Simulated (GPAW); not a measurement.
## Energy-loss spectra of GaN at finite momentum

What would EELS show for GaN at finite q? The cell comes from an older database entry, whose edges can differ from later determinations, mostly by under a per cent.

Main program and level: GPAW 26.7.0; DFT, PBE, plane-wave PAW (GPAW data sets), scalar-relativistic, RPA, finite momentum transfer.

The database entry behind the starting cell differs from later determinations by our own check (about 0.3 % short, ideal inner coordinate), so it need not match the best structure at ambient conditions.

**1. Set-up**

The structure is hexagonal, space group P6_3mc (No. 186). The conventional cell has a = 3.180 Å, b = 3.180 Å, c = 5.166 Å, α = 90.00°, β = 90.00°, γ = 120.00°. Ga has 4 N at 1.94 to 1.95 Å nearest. Nearest to N lie 4 Ga at 1.94 to 1.95 Å. Farther neighbours and most contacts between anions are not listed.

**2. Ground state**

First the ground state: is it a metal or has it a gap?

This step: DFT, PBE, plane-wave PAW (GPAW data sets), scalar-relativistic, ground state (GPAW 26.7.0).

gs.py

```python
from ase import Atoms
from ase.dft.bandgap import bandgap
from gpaw import GPAW, PW, FermiDirac

atoms = Atoms(['Ga', 'Ga', 'N', 'N'],
              cell=[[3.179999999980, 0.000000000000, 0.000000000000],
                    [-1.589999999990, 2.753960784017, 0.000000000000],
                    [0.000000000000, 0.000000000000, 5.166000000000]],
              scaled_positions=[[0.666666666667, 0.333333333333, 0.500000000000],
                                [0.333333333333, 0.666666666667, 0.000000000000],
                                [0.666666666667, 0.333333333333, 0.875000000000],
                                [0.333333333333, 0.666666666667, 0.375000000000]],
              pbc=[True, True, True])
atoms.calc = GPAW(mode=PW(500), xc='PBE', kpts={'size': (8, 8, 5), 'gamma': True},
                  occupations=FermiDirac(0.05), maxiter=150, txt='gs.txt')
print('energy (eV)', atoms.get_potential_energy())
print('Fermi level (eV)', atoms.calc.get_fermi_level())
print('valence electrons', atoms.calc.get_number_of_electrons())
print('gap (eV)', bandgap(atoms.calc, output=None)[0])
print('direct gap (eV)', bandgap(atoms.calc, direct=True, output=None)[0])
atoms.calc.write('gs.gpw')
```

On the command line:

```
$ OMP_NUM_THREADS=1 python gs.py
```

Numbers of over 12 decimals in the logs are rounded to 6 here.

Output:

```text
__  _  _
 | _ |_)|_||  |
 |__||  | ||/\| - 26.7.0

Versions:
  Python: 3.12.14
  ASE:    3.29.0
  Numpy:  2.5.5
  Scipy:  1.18.1
  Libxc:  7.0.0

Input parameters:
  mode=PW(ecut=500.0),
  kpts=MonkhorstPack(size=(8, 8, 5), gamma=True),
  maxiter=150,
  occupations=Occupations(name='fermi-dirac', width=0.05, fixmagmom=False),
  xc=XC(name='PBE')

Diagonalizing LCAO Hamiltonian
Converting LCAO to pw mode

           N

[...]
|          1 |        -7.144 |     2.000 |
|          2 |        -0.523 |     2.000 |
[...]
|         12 |        16.578 |     0.000 |
|         13 |        17.518 |     0.000 |

Gap: 1.943 eV
Transition (v -> c):
  (s=0, k=0, n=7, [0.00, 0.00, 0.00]) -> (s=0, k=0, n=8, [0.00, 0.00, 0.00])
No difference between direct/indirect transitions

--- standard output ---
energy (eV) -22.959600
Fermi level (eV) 7.585693
valence electrons 16.0
gap (eV) 1.943046
direct gap (eV) 1.943046
[key lines of the parts left out:]
Converged in 9 steps
Free energy:     -22.959600
dipole moment: (-0.000054, -0.000022, -11.563184)  # |e|*Ang
```

Wall time 11 s (1 thread of Arm Neoverse V2, shared host); peak memory 0.15 GiB.

Numbers from this step:

* energy: -22.96 eV
* Fermi energy: 7.586 eV
* gap on the k-mesh: 1.943 eV
* direct gap on the mesh: 1.943 eV
* electrons: 16

There is a gap, 1.94 eV on this mesh (points off the mesh can give less).

**3. Bands for the response**

At the fixed density, many empty bands are solved on the mesh of the response, since the spectrum sums over them.

This step: DFT, PBE, plane-wave PAW (GPAW data sets), scalar-relativistic, bands at fixed density (GPAW 26.7.0).

nscf.py

```python
from ase.dft.bandgap import bandgap
from gpaw import GPAW, FermiDirac

calc = GPAW('gs.gpw').fixed_density(kpts={'size': (11, 11, 6), 'gamma': True}, nbands=38, convergence={'bands': 32},
                                    occupations=FermiDirac(0.001), txt='nscf.txt')
print('gap (eV)', bandgap(calc, output=None)[0])
print('direct gap (eV)', bandgap(calc, direct=True, output=None)[0])
print('top band over the Fermi level (eV)', min(calc.get_eigenvalues(kpt=k)[31] for k in range(len(calc.get_ibz_k_points()))) - calc.get_fermi_level())
calc.write('full.gpw', mode='all')
```

On the command line:

```
$ OMP_NUM_THREADS=1 python nscf.py
```

Output:

```text
Diagonalizing LCAO Hamiltonian
Converting LCAO to pw mode
convergence criteria:
- Maximum integral of absolute [eigenst]ate change: 4e-08 eV^2 / valence electron
maximum number of iterations: 150

SCF iterations
|iter     |      energy | eigst |  dens |
|iter:   1||             | +3.16 |       |
|iter:   2||             | +1.43 |       |
|iter:   3||             | +0.17 |       |
[...]
|iter:   8||             | -5.80 |       |
|iter:   9||             | -6.98 |       |
|iter:  10||             | -7.56c|       |
SCF steps: 10
  __  _  _
 | _ |_)|_||  |
 |__||  | ||/\| - 26.7.0

Versions:
  Python: 3.12.14
  ASE:    3.29.0
  Numpy:  2.5.5
  Scipy:  1.18.1
  Libxc:  7.0.0

Input parameters:
  mode=PW(ecut=500.0),
  convergence={'bands': 32},
  gpts=array([18, 18, 27]),
  kpts=MonkhorstPack(size=(11, 11, 6), gamma=True),
  maxiter=150,
  nbands=38,
  occupations=Occupations(name='fermi-dirac', width=0.001, fixmagmom=False),
  parallel={},
  xc=XC(name='PBE')

--- standard output ---
gap (eV) 1.943046
direct gap (eV) 1.943046
top band over the Fermi level (eV) 27.469447
```

Elapsed: 58 s, on 1 thread; peak memory 0.22 GiB.

**4. Loss at finite momentum**

The inverse dielectric function at finite momentum is what electrons and inelastic X-rays measure.

This step: DFT, PBE, plane-wave PAW (GPAW data sets), scalar-relativistic, RPA, finite momentum transfer (GPAW 26.7.0).

eels.py

```python
import numpy as np
from gpaw.response.df import DielectricFunction

df = DielectricFunction('full.gpw', frequencies={'type': 'nonlinear', 'domega0': 0.03, 'omega2': 8},
                        ecut=60,
                        eta=0.15,
                        nbands=32,
                        txt='df.txt')
for i, q_c in enumerate([[0.0909090909, 0.0000000000, 0.0000000000], [0.2727272727, 0.0000000000, 0.0000000000], [0.5454545455, 0.0000000000, 0.0000000000]]):
    df.get_eels_spectrum(xc='RPA', q_c=np.array(q_c), filename=f'eels_{i}.csv')
```

On the command line:

```
$ OMP_NUM_THREADS=1 python eels.py
```

Output:

```text
Using integrator: PointIntegrator
NonLinearFrequencyDescriptor(from 0.000 to 46.548 eV, 456 points)
Nonperiodic BCs:  [False False False]
Using integrator: PointIntegrator
NonLinearFrequencyDescriptor(from 0.000 to 46.548 eV, 456 points)
Nonperiodic BCs:  [False False False]

Calculating chi0 body with:
    Ground state adapter containing:
    Number of spins: 1
    Number of kpoints: 726
    Number of irreducible kpoints: 84
    Number of completely occupied states: 8
    Number of partially occupied states: 8

    Linear response parametrization:
    q_c: [0.0909090909, 0.0, 0.0]
    Number of frequency points: 456
    Planewave cutoff: 60.0
    Number of bands: 32
    Number of planewaves: 45
    Broadening (eta): 0.15

Integrating chi0 body.

Symmetries of q_c:
    Direct symmetries (Uq -> q): 2
    Indirect symmetries (TUq -> q): 0
In total 2 allowed symmetries.

396 groups of equivalent kpoints. 45.454545% reduction.

Integral kind: spectral function
```

The job ended after 42 s (1 thread; peak memory 0.25 GiB).

This step gave:

| Item | Value |
| --- | --- |
| centre of weight of the strongest loss peak in the window | 21.68 eV |

The momentum lies along (0.87, 0.50, 0.00); shown as far as the bands summed reach, 27 eV. Table of loss function −Im 1/ε(q,E) by energy loss; read off at these points:

```
energy loss (eV)  q = 0.21 Å⁻¹  q = 0.62 Å⁻¹  q = 1.24 Å⁻¹
             0.0             0             0             0
             1.0       0.00128        7.9e-4        5.0e-4
             2.0       0.00398       0.00174       0.00105
             3.0        0.0291       0.00373       0.00175
             4.0        0.0357        0.0136       0.00344
             5.0        0.0386        0.0283       0.00874
             6.0        0.0728        0.0519        0.0280
             7.0         0.102        0.0898        0.0563
             8.0         0.132         0.127        0.0758
             9.0         0.194         0.142         0.104
            10.0         0.202         0.169         0.124
            11.0         0.218         0.195         0.168
            12.0         0.205         0.202         0.220
            13.0         0.226         0.266         0.271
            14.0         0.329         0.332         0.299
            15.0         0.396         0.444         0.460
            16.0         0.473         0.603         0.529
            17.0         0.635         0.636         0.523
            18.0         0.971         0.951         0.563
            19.0          1.56          1.29         0.579
            20.0          2.03          1.38         0.589
            21.0          2.61          1.56         0.706
            22.0          2.94          1.93         0.846
            22.2          2.93          1.98         0.873
            23.0          2.41          2.05         0.830
            23.3          2.23          2.10         0.826
            24.0          1.59          1.67         0.780
            25.0          1.12          1.29         0.795
            26.0          1.15          1.24         0.993
            27.0          1.10          1.32          1.18
```

The loss function −Im 1/ε(q,E) (q = 0.21 Å⁻¹) has its highest peak at 22.2 eV.

**5. Outcome**

```
centre of weight of the strongest loss peak in the window (loss at finite momentum, q = 0.21 per Å) : 21.7 eV
```

At q = 0.21 Å⁻¹ the loss function has distinct maxima near 22.1 eV. Heights and fine structure depend on the k-mesh and the broadening typed. The window ends at 27 eV, and stronger loss can lie above it. Excitons are missing, and the PBE gap sets the onset of loss too low as a rule. Besides steps told in other documents, this task had 1 run with a known fault of program or setting; those not told in a step above aren't shown.

[Machine, clock and banner lines and Python warnings are left out of the logs.]

[Logs are printed without paths, hosts, clocks, repeated set-up lines and the standing remarks that a program may print on its own settings, such as how far it seeks lower states.]

[Hosts, paths, dates, database ids (printed as entryN), source tags and the programs' standing remarks are cut or masked in the printed files.]
